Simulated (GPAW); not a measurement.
Two runs on MgTe (P6_3mc).

```xyz
4
Lattice="4.5200 0.0000 0.0000 -2.2600 3.9144 0.0000 0.0000 0.0000 7.3300" Properties=species:S:1:pos:R:3 pbc="T T T"
Mg    0.0000    2.6096    0.0000
Mg    2.2600    1.3048    3.6650
Te    0.0000    2.6096    2.8220
Te    2.2600    1.3048    6.4870
```

The cell and positions come from the Crystallography Open Database and are kept as given unless a step says otherwise. Spin-orbit coupling is left out unless a run names it.

The first (GPAW, G0W0 on PBE, PAW, 3×3×2 mesh, 97 bands, screening to 48 eV, Godby-Needs plasmon pole) moved the gap on the mesh from 2.57 eV to 3.58 eV.

Question: What gap does the second give (GPAW, G0W0 on PBE, PAW, 3×3×2 mesh, 97 bands, screening to 48 eV, full frequency, Hilbert transform)?

3.59 eV, that is +0.01 eV from the first. These two treatments agree here; that need not hold for other pole counts or grids.

These stock PAW sets were not made for GW; the filled d or f shell of Te lies in the frozen core, which bears on start and correction.

In the G0W0 run levels were corrected at 1 k point alone, so a gap called «on the mesh» is the least over those, and an edge elsewhere would be missed.

Wall times in the study that this comes from, which may hold more runs than are used here (GPAW, PBE, MgTe, 4 atoms, cutoff 450 eV), all on 4 MPI ranks of Arm Neoverse V2, shared host:

| run | k-mesh | bands | screening cutoff | frequencies | wall time |
| --- | --- | --- | --- | --- | --- |
| SCF | 6×6×4 | – | – | – | 8 s |
| states at fixed density | 3×3×2 | 220 | – | – | 37 s |
| G0W0 | 3×3×2 | 97 | 48 eV | plasmon pole | 11 s |
| G0W0 | 3×3×2 | 97 | 48 eV | full frequency | 20 s |

Each time is that of one step. Some steps read the files of earlier runs, which need not all be listed here.

[Paths, hosts, dates, memory and timing lines, banners, echoed tables and standing remarks are left out of the program output.]

[Logs are printed without paths, hosts, clocks, repeated set-up lines and the standing remarks that a program may print on its own settings, such as how far it seeks lower states.]

[Runs of the session that timed out or met a known fault of the program may be left out.]

[Hosts, paths, dates, database ids (printed as entryN), source tags and the programs' standing remarks are cut or masked in the printed files.]
